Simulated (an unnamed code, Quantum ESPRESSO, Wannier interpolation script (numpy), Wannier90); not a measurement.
# MnAs: cost and accuracy of the Hall conductivities, part 2 of 3

Aim: repeat the whole chain for MnAs with tighter settings, and see what each step buys.

unnamed code; PBE, plane waves, spinors with spin–orbit coupling; Wannier interpolation.

So far. Step 5 (Self-consistent run, the unnamed code): The run ends ferromagnetic, in the typed pattern. Step 5 (Self-consistent run, the unnamed code): Against the run before, the free energy moves by -415 meV an atom.

The database entry behind the starting cell differs from later determinations by our own check (0.1 to 0.3 % short, probably kX units), so it need not match the best structure at ambient conditions.

## (6) Overlaps and projections

Level of this step: PBE plane-wave DFT on spinors with spin-orbit coupling, norm-conserving fully relativistic potentials; Wannier functions (unnamed code).

The Wannier step is made anew for this run.

Trial orbitals: Mn 4s, Mn 4p, Mn 3d, As 4s and As 4p (52 spinor functions). The windows are counted from the Fermi energy of the run before: outer to 37.7 eV above it, frozen to 3.0 eV.

input.yaml

```yaml
crystal:
  lattice:
    - [3.71, 0.0, 0.0]
    - [-1.855, 3.212954248, 0.0]
    - [0.0, 0.0, 5.691]
  atoms:
    - { symbol: Mn, position: [0.0, 0.0, 0.0], spin: 3.5, spin_axis: [0.0, 0.0, 1.0] }
    - { symbol: Mn, position: [0.0, 0.0, 0.5], spin: 3.5, spin_axis: [0.0, 0.0, 1.0] }
    - { symbol: As, position: [0.3333333333, 0.6666666667, 0.25] }
    - { symbol: As, position: [0.6666666667, 0.3333333333, 0.75] }
kpoints:
  mp_grid: { grid: [7, 7, 4] }
scf:
  occupations: { method: fermi_dirac, width: 0.05 }
  n_extra_bands: 30
  max_iter: 120
  lower_state_search: "off"
hamiltonian:
  xc: pbe
  pseudopotentials: { kind: nc_fr }
magnetization:
  noncollinear: true
  spin_orbit: true
basis:
  ecutwfc: 1040.0
checkpoint:
  read: ck
  post_process_only: true
output:
  wannier:
    kmesh: [4, 4, 3]
    projections:
      - { species: Mn, l: s, shell: 4 }
      - { species: Mn, l: p, shell: 4 }
      - { species: Mn, l: d, shell: 3 }
      - { species: As, l: s, shell: 4 }
      - { species: As, l: p, shell: 4 }
    seedname: w
    disentanglement:
      window: [0.14, 51.23]
      frozen_window: [0.14, 16.54]
      conv_tol: 1.0e-07
      mix: 1.0
    minimise: true
    stability_check: false
    conv_tol: 1.0e-05
    max_iter: 1500
    write_tb: true
    ahc: { kmesh: [12, 12, 9], sigma_tolerance_s_per_cm: 10.0 }
```

Command:

```sh
dft run input.yaml --threads 4 --pin off --max-ram 16384MiB --backend cpu --events-out ev --progress --plain --runs-dir out
```

Numbers of over 12 decimals in the logs are rounded to 6 here.

What it wrote:

```text
[...]
Mn: the file doesn't list 4p, so it is added from the neutral free atom
[...]
Crystal: 4 atoms, lattice volume = 67.837 Å³
Basis set: ecut = 1040 eV, 5153 PW (Γ)
Bands: 90, of which v1, the nominal top of the filled ones, is band 60 counted from 1 (59 counted from 0)
Symmetry: 12 space group operations + 12 with time reversal
[...]
k-points: 24 of 196 (time reversal used)
[...]
k-point 0: bands = [... 56 lower, 13.4653, 13.5785, 13.6392, 13.8248, 13.8837, 14.1161, 14.1753, 14.8453, ... 26 higher]
  k-point 1: bands = [... 56 lower, 12.6025, 13.6158, 13.6166, 13.6803, 14.0082, 14.4436, 14.4438, 14.4953, ... 26 higher]
  k-point 2: bands = [... 56 lower, 12.3987, 12.3987, 14.0148, 14.0148, 14.0159, 14.0159, 14.2996, 14.2996, ... 26 higher]
  k-point 23: bands = [... 56 lower, 11.6527, 11.6580, 12.1566, 12.1699, 13.9145, 13.9177, 14.3370, 14.3401, ... 26 higher]
[...]
[key lines of the parts left out:]
Magnetization: |M| = 6.4310 μB,  M = (-0.0000, +0.0000, +6.4310) μB
Free energy (F): -11698.749610 eV
Fermi energy:    13.537094 eV
```

The job ended after 9.3 min (4 threads of Arm Neoverse V2, shared host; peak memory 2.3 GiB; 37 min of CPU time).

Read from the output:

```
gauge-invariant spread      : 39.05 Å²
total spread                : 48.99 Å²
line searches of the spread : 712
subspace iterations         : 83
```

The run warns that some states missed the solver's threshold; the test on the path below shows whether that reached the model.

## (7) Berry-phase sums

The script again builds its own model from the overlaps and sums it.

berry.in

```
seed = w
model = projections
fermi_energy = 13.53709
temperature = 300
threads = 4
electrons = 24
moments = 0.000 -0.000 3.065  -0.000 0.000 3.065  -0.000 0.000 -0.056  -0.000 -0.000 -0.056
meshes = 28 28 21  60 60 45  88 88 66
reduce_mesh = true
outer_window = 0.14 51.18
frozen_window = 0.14 16.54
subspace_iterations = 15
spread_steps = 150
start = atomic
broadening = 0.2
plane = -0.0 -0.5 -0.5  0 1 0  0 0 1
plane_points = 61
node_window = 0.2
node_mesh = 10
tight_binding_limit = true
bands_file = bands.tsv
path = 0 0 0  0.5 -0 0  0.33333333 0.33333333 0  0 0 0  0 0 0.5  0.5 -0 0.5
check_window = 1.5
```

Command:

```sh
python berry.py berry.in
```

What it wrote:

```text
Wannier interpolation of Berry-phase quantities

 bands 164, functions 52, k-points 48 (4 4 3), neighbours 8
 states in the outer window: 118 to 127; frozen: 33 to 36
 subspace: Omega_I = 39.1944 A^2 after 15 iterations; least singular value of the projections 1.47e-01; spread descent 150 steps; share on the trial orbitals 0.9832
 total spread 49.9082 A^2
   n      centre (A)                     spread (A^2)
   1   -0.6701    0.0813    0.0765     1.0649
   2   -0.6449    0.2993    0.3109     1.0906
   3    0.6896    0.0356    2.8169     1.0720
   4   -0.0573   -0.7060    2.5560     1.0940
   5   -0.0506   -0.1753   -0.5799     1.1325
   6   -0.4086   -0.2103   -0.4720     1.0753
[...]
sums are averaged over 24 operations of the point group (12 with time reversal)
 Fermi level of the model for 24 electrons at 300 K: 13.5169 eV (-20 meV from the typed one)

 bands on the path within 1.5 eV of the Fermi level: miss against the run's own, r.m.s. 13.0 meV, largest 80 meV (1584 levels)
 model ready after 42 s

 anomalous Hall conductivity at the Fermi level (S/cm)
   mesh            T = 0: yz          zx          xy    |  T: yz          zx          xy       seconds   points summed
   28   28   21          0.0         0.0      -580.5  |         0.0         0.0      -642.0      25.6     16464
   60   60   45          0.0         0.0      -699.1  |         0.0         0.0     -1095.7      16.1     10368
   88   88   66          0.0         0.0      -712.0  |         0.0         0.0      -622.0      46.3     29952
 mesh 28 28 21: spin Hall z:xy x:yz y:zx     -27.5      36.9    -217.3; orbital     744.0    1044.1    1311.8; Nernst   0.000   0.000   2.176
 mesh 60 60 45: spin Hall z:xy x:yz y:zx      31.1      29.2    -268.2; orbital     743.4    1048.3    1294.7; Nernst   0.000   0.000  -1.702
 mesh 88 88 66: spin Hall z:xy x:yz y:zx       5.9      32.5    -266.2; orbital     736.8    1042.2    1282.9; Nernst   0.000   0.000   1.958
 without the off-diagonal position elements, mesh 60 60 45, at T:         0.0         0.0     -1098.2
 largest part removed by the averaging on the shifted mesh 28 28 21 (noise of model and mesh): ahc 28, shc 50, ohc 54

 at the Fermi level, T = 300 K: states below 24.000, density of states 2.421 /eV a cell
 anomalous Nernst conductivity yz zx xy (A/(m K)):     0.000     0.000     1.958
 plasma energies xx yy zz (eV):    4.726    4.726    5.372
 spin moment of the model (muB):    0.000    0.000    6.494
 orbital moment about the atoms (muB):   0.0000   0.0000   0.0352
 spin Hall conductivity ((hbar/e) S/cm); rows current, columns field
   x         0.0        0.0        0.0
             0.0        0.0       32.5
             0.0      266.2        0.0
   y         0.0        0.0      -32.5
             0.0        0.0        0.0
          -266.2        0.0        0.0
   z         0.0        5.9        0.0
            -5.9        0.0        0.0
             0.0        0.0        0.0
 orbital (atom-centred) Hall conductivity ((hbar/e) S/cm); rows current, columns field
   x         0.0        0.0        0.0
             0.0        0.0     1042.2
             0.0    -1282.9        0.0
   y         0.0        0.0    -1042.2
             0.0        0.0        0.0
          1282.9        0.0        0.0
   z         0.0      736.8        0.0
          -736.8        0.0        0.0
             0.0        0.0        0.0
[...]
curvature map on 61 x 61 points: largest |Omega| x y z (A^2)      407.3     6908.9    93939.7

 touching points of neighbouring bands within 0.2 eV: 40 found (19 s; the search isn't exhaustive)
    k (fractional)              lower band  E-EF (eV)  Chern number
   0.4171  -0.4841  -0.4933       24       0.004 line or unresolved
   0.0025  -0.0067  -0.0559       22      -0.035 line or unresolved
   0.0011   0.0043   0.0532       22      -0.034 line or unresolved
   0.4464   0.4806  -0.4829       24      -0.013 line or unresolved
   0.3924  -0.4830  -0.4615       24      -0.054 line or unresolved
   0.0860  -0.4619   0.4712       24      -0.038 line or unresolved
  -0.0010   0.0002  -0.0030       20      -0.052 line or unresolved
  -0.2872   0.0648  -0.4917       25       0.097 line or unresolved
   0.4526  -0.0872   0.4663       24      -0.023 line or unresolved
   0.2752  -0.3450   0.4999       23       0.021 line or unresolved
   0.4270   0.0936   0.4536       24      -0.062 line or unresolved
   0.1951  -0.0952   0.1812       24       0.112 line or unresolved
  -0.3873  -0.0872  -0.4671       24      -0.045 line or unresolved
  -0.3662  -0.3717   0.0137       24      -0.019 line or unresolved
   0.4649   0.0890   0.4606       24      -0.055 line or unresolved
   0.2398  -0.2982   0.4979       24       0.066 line or unresolved
  -0.2410  -0.3517  -0.1045       24      -0.054 line or unresolved
  -0.1029   0.2074   0.2077       24       0.108 line or unresolved
  -0.4975   0.4039   0.4552       24      -0.058 line or unresolved
  -0.4617   0.3747  -0.4677       24      -0.035 line or unresolved
  -0.2654  -0.3689  -0.0171       25      -0.012 line or unresolved
  -0.3677  -0.3709  -0.0072       25      -0.007 line or unresolved
   0.4586  -0.3739  -0.4728       24      -0.034 line or unresolved
   0.4041  -0.0566  -0.4836       24       0.056       -1
   0.0009  -0.0007   0.2571       23       0.109 line or unresolved
  -0.1057  -0.0940   0.1886       24       0.104 line or unresolved
  -0.4108  -0.4895  -0.4451       24      -0.071 line or unresolved
  -0.0601  -0.3172  -0.4779       24       0.037 line or unresolved
   0.2519   0.4149  -0.0758       24      -0.046 line or unresolved
  -0.0961  -0.4707  -0.4491       24      -0.063 line or unresolved
   0.0662  -0.3223   0.4982       23       0.032 line or unresolved
   0.3942  -0.4632  -0.4935       24       0.001 line or unresolved
   0.3801   0.2651  -0.0116       24      -0.020 line or unresolved
  -0.4878  -0.4203   0.4562       24      -0.055 line or unresolved
  -0.4070  -0.3268  -0.0416       24      -0.032 line or unresolved
  -0.3425  -0.4080  -0.0735       24      -0.048 line or unresolved
  -0.2650  -0.3667   0.0196       24      -0.014 line or unresolved
   0.1925  -0.0966  -0.1685       24       0.102 line or unresolved
   0.2437   0.3433   0.0971       24      -0.057 line or unresolved
   0.1146   0.0973   0.2141       24       0.109 line or unresolved

 done after 168 s
```

It took 2.8 min on 4 threads; peak memory 0.81 GiB; 8.1 min of CPU time.

Counting electrons on the dense mesh moves the Fermi energy by -20 meV from the typed one; the mesh and smearing of the self-consistent run and the miss of the model all enter. All sums of the script use the moved value.

The model follows the run's bands within 1.5 eV of the Fermi energy to 13 meV r.m.s. and 80 meV at worst, inside the 50 and 400 meV that were set as limits.

On the meshes from coarse to fine the Hall conductivity along the spin axis at 300 K reads -642, -1096 and -622 S/cm. The last step changes it by about 76 %, so the sum is not converged.

On the meshes from coarse to fine the spin Hall component z:xy at 300 K reads -28, 31 and 6 (hbar/e) S/cm. The value is small, and the last step changes it by about 25.

## (8) SCF on spinors, the unnamed code

The chain is run anew with the cutoff, the self-consistent mesh, the Wannier mesh and the top of the frozen window raised together, so their effects aren't told apart.

Starting order: parallel moments, majority spin along (0.00, 0.00, 1.00).

input.yaml, the sections that differ from step 6:

```yaml
kpoints:
  mp_grid: { grid: [8, 8, 5] }
  band_path:
    path:
      - [0.0, 0.0, 0.0]
      - [0.5, 0.0, 0.0]
      - [0.3333333333, 0.3333333333, 0.0]
      - [0.0, 0.0, 0.0]
      - [0.0, 0.0, 0.5]
      - [0.5, 0.0, 0.5]
    npoints: 15
basis:
  ecutwfc: 1310.0
output:
  write_bands: true
  eigenvalues: true
checkpoint:
  write: ck
# crystal, scf, hamiltonian, magnetization: as in step 6
```

Command:

```sh
dft run input.yaml --threads 4 --pin off --max-ram 16384MiB --backend cpu --events-out ev --progress --plain --runs-dir out
```

What it wrote:

```text
[...]
Crystal: 4 atoms, lattice volume = 67.837 Å³
Basis set: ecut = 1310 eV, 7257 PW (Γ)
Bands: 90, of which v1, the nominal top of the filled ones, is band 60 counted from 1 (59 counted from 0)
Symmetry: 12 space group operations + 12 with time reversal
[...]
k-points: 30 of 320 (time reversal used)
Projection manifold: j_resolved (fully-relativistic pseudo-atomic orbitals)
[...]
k-point 0: bands = [... 56 lower, 13.4620, 13.5710, 13.6315, 13.8288, 13.8835, 14.1201, 14.1745, 14.8571, ... 26 higher]
  k-point 1: bands = [... 56 lower, 12.8011, 13.5588, 13.5596, 14.0366, 14.1009, 14.3943, 14.4725, 14.4776, ... 26 higher]
  k-point 2: bands = [... 56 lower, 12.3620, 12.7146, 13.8309, 13.8309, 14.0229, 14.2001, 14.2026, 14.6722, ... 26 higher]
  k-point 29: bands = [... 56 lower, 11.5014, 11.7225, 11.9528, 12.4123, 13.8012, 14.0492, 14.2108, 14.4396, ... 26 higher]
[key lines of the parts left out:]
SCF converged after 12 iterations
Magnetization: |M| = 6.4670 μB,  M = (+0.0000, +0.0000, +6.4670) μB
Free energy (F): -11698.937290 eV
Fermi energy:    13.495564 eV
```

Run time: 2.3 min. Hardware: 4 threads; peak memory 3 GiB.

Numbers from this step:

* Fermi energy: 13.50 eV
* magnetization: 6.467 μB

The run ends ferromagnetic, in the typed pattern.

Against the run before, the free energy moves by -47 meV an atom.

## (9) Wannier functions

The Wannier step is made anew for this run.

Trial orbitals: Mn 4s, Mn 4p, Mn 3d, As 4s and As 4p (52 spinor functions). The windows are counted from the Fermi energy of the run before: outer to 37.7 eV above it, frozen to 4.0 eV.

input.yaml, the sections that differ from step 8:

```yaml
kpoints:
  mp_grid: { grid: [8, 8, 5] }
checkpoint:
  read: ck
  post_process_only: true
output:
  wannier:
    kmesh: [5, 5, 3]
    projections:
      - { species: Mn, l: s, shell: 4 }
      - { species: Mn, l: p, shell: 4 }
      - { species: Mn, l: d, shell: 3 }
      - { species: As, l: s, shell: 4 }
      - { species: As, l: p, shell: 4 }
    seedname: w
    disentanglement:
      window: [0.15, 51.19]
      frozen_window: [0.15, 17.5]
      conv_tol: 1.0e-07
      mix: 1.0
    minimise: true
    stability_check: false
    conv_tol: 1.0e-05
    max_iter: 1500
    write_tb: true
    ahc: { kmesh: [15, 15, 9], sigma_tolerance_s_per_cm: 10.0 }
# crystal, scf, hamiltonian, magnetization, basis: as in step 8
```

What it wrote:

```text
Mn: the file doesn't list 4p, so it is added from the neutral free atom
[...]
Crystal: 4 atoms, lattice volume = 67.837 Å³
Basis set: ecut = 1310 eV, 7257 PW (Γ)
Bands: 90, of which v1, the nominal top of the filled ones, is band 60 counted from 1 (59 counted from 0)
Symmetry: 12 space group operations + 12 with time reversal
[...]
k-points: 30 of 320 (time reversal used)
[...]
k-point 0: bands = [... 56 lower, 13.4620, 13.5710, 13.6315, 13.8288, 13.8835, 14.1201, 14.1745, 14.8571, ... 26 higher]
  k-point 1: bands = [... 56 lower, 12.8011, 13.5588, 13.5596, 14.0366, 14.1009, 14.3943, 14.4725, 14.4776, ... 26 higher]
  k-point 2: bands = [... 56 lower, 12.3620, 12.7146, 13.8309, 13.8309, 14.0229, 14.2001, 14.2026, 14.6722, ... 26 higher]
  k-point 29: bands = [... 56 lower, 11.5014, 11.7225, 11.9528, 12.4123, 13.8012, 14.0492, 14.2108, 14.4396, ... 26 higher]
[...]
[key lines of the parts left out:]
Magnetization: |M| = 6.4670 μB,  M = (-0.0000, +0.0000, +6.4670) μB
Free energy (F): -11698.937290 eV
Fermi energy:    13.495564 eV
```

Wall time 8.3 min (4 threads); peak memory 4.3 GiB.

Read from the output:

```
gauge-invariant spread      : 41.19 Å²
total spread                : 51.30 Å²
line searches of the spread : 664
subspace iterations         : 92
```

The run warns that some states missed the solver's threshold; the test on the path below shows whether that reached the model.

(Part 2 of 3 ends here.)

[Logs and program files are shortened in this print: banners, set-up blocks, solver, clock and traceback lines can be left out without a mark of their own.]

[Logs are printed without paths, hosts, clocks, repeated set-up lines and the standing remarks that a program may print on its own settings, such as how far it seeks lower states.]

[Hosts, paths, dates, database ids (printed as entryN), source tags and the programs' standing remarks are cut or masked in the printed files.]

[Where a cell is said to come from a database of computed structures, the database is the Materials Project.]

[Lattice constants of own cells that a recipe calls measured were typed without a cited source.]

[This study's Quantum ESPRESSO runs used version 7.5.]
